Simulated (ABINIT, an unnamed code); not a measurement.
## TlBr (Pm-3m): one start, several treatments of the self-energy

How much does the gap of TlBr (Pm-3m) depend on the approximation to the self-energy?

Method: PBE and many-body steps on it, plane waves, in ABINIT 10.8.3.

## Step 1: Set-up

It takes space group Pm-3m (No. 221, cubic). The conventional cell has a = 3.980 Å, b = 3.980 Å, c = 3.980 Å, α = 90.00°, β = 90.00°, γ = 90.00°. Nearest to Tl lie 8 Br at 3.45 Å. Br has 8 Tl at 3.45 Å nearest. Farther neighbours and most contacts between anions are not listed.

The cell and positions come from the Crystallography Open Database and are kept as given unless a step says otherwise. Spin-orbit coupling is left out unless a step names it.

## Step 2: Empty states on the mesh, 4×4×4 mesh, 846 bands

This step: ABINIT 10.8.3; DFT, PBE, plane waves, norm-conserving pseudopotentials.

The sums over transitions need many empty states on a uniform mesh; this step solves for them.

run.abi

```
acell 3*1.0 Angstrom
rprim 
  3.980000000000 0.000000000000 0.000000000000
  0.000000000000 3.980000000000 0.000000000000
  0.000000000000 0.000000000000 3.980000000000
ntypat 2
znucl 81 35
natom 2
typat 1 2
xred 
  0.000000000000 0.000000000000 0.000000000000
  0.500000000000 0.500000000000 0.500000000000
pp_dirpath "pseudos"
pseudos "Tl.upf, Br.upf"
ecut 34
ngkpt 4 4 4
nshiftk 1
shiftk 0 0 0
kptopt 1
chksymbreak 0
irdden 1
istwfk *1
nband 846
prtvol 0
optdriver 6
gwr_task "HDIAGO"
paral_kgb 0
occopt 1
indata_prefix "in"
outdata_prefix "out"
tmpdata_prefix "tmp"
```

The run is started by

```
> OMP_NUM_THREADS=1 mpirun -n 8 abinit run.abi > log
```

Output:

```text
.Version 10.8.3 of ABINIT. v10.8.2 released Aug 2026.

 Symmetries : space group Pm -3 m (#221); Bravais cP (primitive cubic)
[... echo of the input left out ...]
== DATASET  1 ==================================================================
-   mpi_nproc: 8, omp_nthreads: 1 (-1 if OMP is not activated)

--- !DatasetInfo
iteration_state: {dtset: 1, }
dimensions: {natom: 2, nkpt: 10, mband: 846, nsppol: 1, nspinor: 1, nspden: 1, mpw: 4068, }
cutoff_energies: {ecut:  34.0, pawecutdg:  -1.0, }
[...]
Direct band gap semiconductor
 Fundamental gap:     1.862 (eV)
   VBM:     3.826 (eV) at k: [ 5.0000E-01,  0.0000E+00,  0.0000E+00]
   CBM:     5.688 (eV) at k: [ 5.0000E-01,  0.0000E+00,  0.0000E+00]
 Direct gap:         1.862 (eV) at k: [ 5.0000E-01,  0.0000E+00,  0.0000E+00]

== END DATASET(S) ==============================================================
================================================================================

 -outvars: echo values of variables after computation  --------
           etotal      0.0000000000E+00
            nband         846
             nkpt          10
          spgroup         221
 [... the other variables as echoed above ...]

 Calculation completed.
```

Run time: 44 s. Hardware: 8 MPI ranks of AMD EPYC 9R45, shared host; peak memory 7.8 GiB; 5.9 min of CPU time.

Numbers from this step:

```
gap                                                           : 1.862 eV
k of the valence top                                          : 0.5, 0, 0
k of the conduction bottom                                    : 0.5, 0, 0
least direct gap                                              : 1.862 eV
k points computed                                             : 10
lowest point of the top converged band, above the valence top : 306.1972 eV
```

On this mesh the gap is 1.862 eV.

The density comes from a self-consistent run that is not shown.

## Step 3: Screening, 4×4×4 mesh, 353 bands, screening to 247.6 eV

The RPA dielectric matrix is built and inverted for each q.

This step: RPA screening on PBE, plane waves, norm-conserving pseudopotentials.

run.abi: that of step 2 with these lines changed.

```diff
@@ -20,10 +20,11 @@
 chksymbreak 0
-irdden 1
 istwfk *1
-nband 846
-prtvol 0
-optdriver 6
-gwr_task "HDIAGO"
-paral_kgb 0
 occopt 1
+irdwfk 1
+optdriver 3
+nband 353
+ecuteps 9.1
+inclvkb 2
+awtr 1
+symchi 1
 indata_prefix "in"
```

Output:

```text
.Version 10.8.3 of ABINIT. v10.8.2 released Aug 2026.

 Symmetries : space group Pm -3 m (#221); Bravais cP (primitive cubic)
[... echo of the input left out ...]
== DATASET  1 ==================================================================
-   mpi_nproc: 8, omp_nthreads: 1 (-1 if OMP is not activated)

--- !DatasetInfo
iteration_state: {dtset: 1, }
dimensions: {natom: 2, nkpt: 10, mband: 353, nsppol: 1, nspinor: 1, nspden: 1, mpw: 4068, }
cutoff_energies: {ecut:  34.0, pawecutdg:  -1.0, }
electrons: {nelect:   3.80000000E+01, charge:   0.00000000E+00, occopt:   1.00000000E+00, tsmear:   1.00000000E-02, }

 SCREENING: Calculation of the susceptibility and dielectric matrices

 Based on a program developped by R.W. Godby, V. Olevano, G. Onida, and L. Reining.
 Incorporated in ABINIT by V. Olevano, G.-M. Rignanese, and M. Torrent.
.Using double precision arithmetic ; gwpc =  8

[... cell and pseudopotentials left out ...]
--------------------------------------------------------------------------------

 ==== K-mesh for the wavefunctions ====
 Number of points in the irreducible wedge :    10
[... list of points left out ...]
 Together with 48 symmetry operations and time-reversal symmetry
 yields    64 points in the full Brillouin Zone.

 ==== Q-mesh for the screening function ====
 Number of points in the irreducible wedge :    10
[... list of points left out ...]
 Together with 48 symmetry operations and time-reversal symmetry
 yields    64 points in the full Brillouin Zone.

 setmesh: FFT mesh size selected  =    30x   30x   30
          total number of points  =        27000

 vcoul_init : cutoff-mode = AUXILIARY_FUNCTION
 q-points for optical limit:   1
     1)      0.000010    0.000020    0.000030

- screening: taking advantage of time-reversal symmetry
- Maximum band index for partially occupied states nbvw = 19
- Remaining bands to be divided among processors   nbcw = 334
- Number of bands treated by each node ~41

 Number of electrons calculated from density =   38.0000; Expected =   38.0000
 average of density, n =  0.089318
 r_s =    1.3878
 omega_plasma =   28.8287 [eV]

 calculating chi0 at frequencies [eV] :
  1    0.000000E+00    0.000000E+00
  2    0.000000E+00    2.882866E+01

--------------------------------------------------------------------------------
  q-point number  1        q = ( 0.000000, 0.000000, 0.000000) [r.l.u.]
--------------------------------------------------------------------------------
[... chi0 elements left out ...]
 For q-point:  0.000010 0.000020 0.000030
  dielectric constant =   6.5269
  dielectric constant without local fields =   7.5530

  Average fulfillment of the sum rule on Im[epsilon] for q-point    1 :    100.33  [%]
[... wings left out ...]
  q-point number  2        q = ( 0.250000, 0.000000, 0.000000) [r.l.u.]
--------------------------------------------------------------------------------
[... chi0 elements left out ...]
  Average fulfillment of the sum rule on Im[epsilon] for q-point    2 :    112.21  [%]

 [... 8 further q-points ...]
```

The job ended after 1.7 min (8 MPI ranks; peak memory 3.4 GiB).

This step gave:

```
ε∞ with local fields, on this mesh, along the program's q direction : 6.527
the same without local fields                                       : 7.553
plasma frequency                                                    : 28.83 eV
plane waves in the screening matrix                                 : 587
```

Local fields lower ε∞ by 14 %. On a Γ-centred mesh this coarse the value itself is usually too large, while a short band sum pulls it down.

## Step 4: G0W0, Godby-Needs plasmon pole

The self-energy is evaluated for the states that the input lists, and the levels follow from it, in one-shot runs by the linearised quasiparticle equation.

This step: G0W0 on PBE, plane waves, norm-conserving pseudopotentials.

run.abi: that of step 3 with these lines changed.

```diff
@@ -23,8 +23,17 @@
 irdwfk 1
-optdriver 3
+optdriver 4
 nband 353
+gwcalctyp 0
+ecutsigx 34
+symsigma 1
+nkptgw 2
+kptgw 
+  0.5000000000 0.0000000000 0.0000000000
+  0.0000000000 0.0000000000 0.0000000000
+bdgw 
+  17 22
+  17 21
 ecuteps 9.1
-inclvkb 2
-awtr 1
-symchi 1
+irdscr 1
+ppmodel 1
 indata_prefix "in"
```

Output:

```text
.Version 10.8.3 of ABINIT. v10.8.2 released Aug 2026.

 Symmetries : space group Pm -3 m (#221); Bravais cP (primitive cubic)
[... echo of the input left out ...]
== DATASET  1 ==================================================================
-   mpi_nproc: 8, omp_nthreads: 1 (-1 if OMP is not activated)

--- !DatasetInfo
iteration_state: {dtset: 1, }
dimensions: {natom: 2, nkpt: 10, mband: 353, nsppol: 1, nspinor: 1, nspden: 1, mpw: 4068, }
cutoff_energies: {ecut:  34.0, pawecutdg:  -1.0, }
electrons: {nelect:   3.80000000E+01, charge:   0.00000000E+00, occopt:   1.00000000E+00, tsmear:   1.00000000E-02, }

 SIGMA: Calculation of the GW corrections

 Based on a program developped by R.W. Godby, V. Olevano, G. Onida, and L. Reining.
 Incorporated in ABINIT by V. Olevano, G.-M. Rignanese, and M. Torrent.
.Using double precision arithmetic ; gwpc =  8

[... cell and pseudopotentials left out ...]
--------------------------------------------------------------------------------

 ==== K-mesh for the wavefunctions ====
 Number of points in the irreducible wedge :    10
[... list of points left out ...]
 Together with 48 symmetry operations and time-reversal symmetry
 yields    64 points in the full Brillouin Zone.

 ==== Q-mesh for screening function ====
 Number of points in the irreducible wedge :    10
[... list of points left out ...]
 Together with 48 symmetry operations and time-reversal symmetry
 yields    64 points in the full Brillouin Zone.

 vcoul_init : cutoff-mode = AUXILIARY_FUNCTION
 q-points for optical limit:   1
     1)      0.000010    0.000020    0.000030
 setmesh: FFT mesh size selected  =    40x   40x   40
          total number of points  =        64000

 Number of electrons calculated from density =   38.0000; Expected =   38.0000
 average of density, n =  0.089318
 r_s =    1.3878
 omega_plasma =   28.8287 [eV]

 === KS Band Gaps ===
  >>>> For spin  1
   Minimum direct gap =   1.8625 [eV], located at k-point      :   0.5000  0.0000  0.0000
   Fundamental gap    =   1.8625 [eV], Top of valence bands at :   0.5000  0.0000  0.0000
                                       Bottom of conduction at :   0.5000  0.0000  0.0000
 SIGMA fundamental parameters:
 PLASMON POLE MODEL  1
 number of plane-waves for SigmaX                 3959
 number of plane-waves for SigmaC and W            587
 number of plane-waves for wavefunctions          3959
 number of bands                                   353
 number of independent spin polarizations            1
 number of spinorial components                      1
 number of k-points in IBZ                          10
 number of q-points in IBZ                          10
 number of symmetry operations                      48
 number of k-points in BZ                           64
 number of q-points in BZ                           64
 number of frequencies for dSigma/dE                 9
 frequency step for dSigma/dE [eV]                0.25
 number of omega for Sigma on real axis              0
 max omega for Sigma on real axis  [eV]           0.00
 zcut for avoiding poles [eV]                     0.10

 EPSILON^-1 parameters (SCR file):
 dimension of the eps^-1 matrix on file            587
 dimension of the eps^-1 matrix used               587
 number of plane-waves for wavefunctions          3959
 number of bands                                   353
 number of q-points in IBZ                          10
 number of frequencies                               2
 number of real frequencies                          1
 number of imag frequencies                          1

 matrix elements of self-energy operator (all in [eV])

 Perturbative Calculation

--- !SelfEnergy_ee
iteration_state: {dtset: 1, }
kpoint     : [   0.500,    0.000,    0.000, ]
spin       : 1
KS_gap     :    1.862
QP_gap     :    3.545
Delta_QP_KS:    1.683
data: !SigmaeeData |
     Band     E0 <VxcDFT>   SigX SigC(E0)      Z dSigC/dE  Sig(E)    E-E0       E
       17   3.024 -14.779 -19.802   2.501   0.794  -0.259 -16.782  -2.003   1.020
       18   3.024 -14.779 -19.802   2.501   0.794  -0.259 -16.782  -2.003   1.020
       19   3.826 -14.940 -18.381   1.355   0.806  -0.240 -16.622  -1.682   2.144
       20   5.688  -9.447  -6.169  -3.278   0.832  -0.202  -9.447   0.001   5.689
       21   9.598 -10.016  -5.523  -4.002   0.824  -0.213  -9.611   0.405  10.002
       22   9.598 -10.016  -5.523  -4.002   0.824  -0.213  -9.611   0.405  10.002

--- !SelfEnergy_ee
iteration_state: {dtset: 1, }
kpoint     : [   0.000,    0.000,    0.000, ]
spin       : 1
KS_gap     :    8.321
QP_gap     :   10.423
Delta_QP_KS:    2.102
data: !SigmaeeData |
     Band     E0 <VxcDFT>   SigX SigC(E0)      Z dSigC/dE  Sig(E)    E-E0       E
       17   2.525 -13.885 -18.874   2.533   0.793  -0.261 -15.832  -1.947   0.578
       18   2.525 -13.885 -18.874   2.533   0.793  -0.261 -15.832  -1.947   0.578
       19   2.525 -13.885 -18.874   2.533   0.793  -0.261 -15.832  -1.947   0.578
       20  10.846  -8.544  -4.214  -4.142   0.827  -0.209  -8.389   0.155  11.001
       21  10.846  -8.544  -4.214  -4.142   0.827  -0.209  -8.389   0.155  11.001

== END DATASET(S) ==============================================================
================================================================================

 -outvars: echo values of variables after computation  --------
           etotal      0.0000000000E+00
            nband         353
             nkpt          10
          spgroup         221
 [... the other variables as echoed above ...]

 Calculation completed.
```

The job ended after 73 s (8 MPI ranks; peak memory 4.2 GiB; 9.7 min of CPU time).

This step gave:

| Quantity | Value |
| --- | --- |
| G0W0 gap on the points computed | 3.545 eV |
| starting gap on the mesh | 1.862 eV |
| k of the valence top | 0.5, 0, 0 |
| k of the conduction bottom | 0.5, 0, 0 |
| Z at the valence top | 0.806 |
| Z at the conduction bottom | 0.832 |
| least direct G0W0 gap on the computed points | 3.545 eV |

The gap on the mesh goes from 1.86 eV to 3.54 eV, a correction of +1.68 eV.

(Continued in part 2 of 2.)

[Paths, hosts, dates, memory and timing lines, banners, echoed tables and standing remarks are left out of the program output.]

[Logs are printed without paths, hosts, clocks, repeated set-up lines and the standing remarks that a program may print on its own settings, such as how far it seeks lower states.]

[Runs of the session that timed out or met a known fault of the program may be left out.]

[Hosts, paths, dates, database ids (printed as entryN), source tags and the programs' standing remarks are cut or masked in the printed files.]

[G0W0 gaps are taken among the corrected bands and points alone; a level outside them can change the order at an edge.]

[Where the unnamed code stands beside ABINIT at settings called matched, ABINIT's density can come from a denser mesh and the files from another edition; pairs whose starting gaps differed by over 0.03 eV were left out, so agreement reads better than it is.]
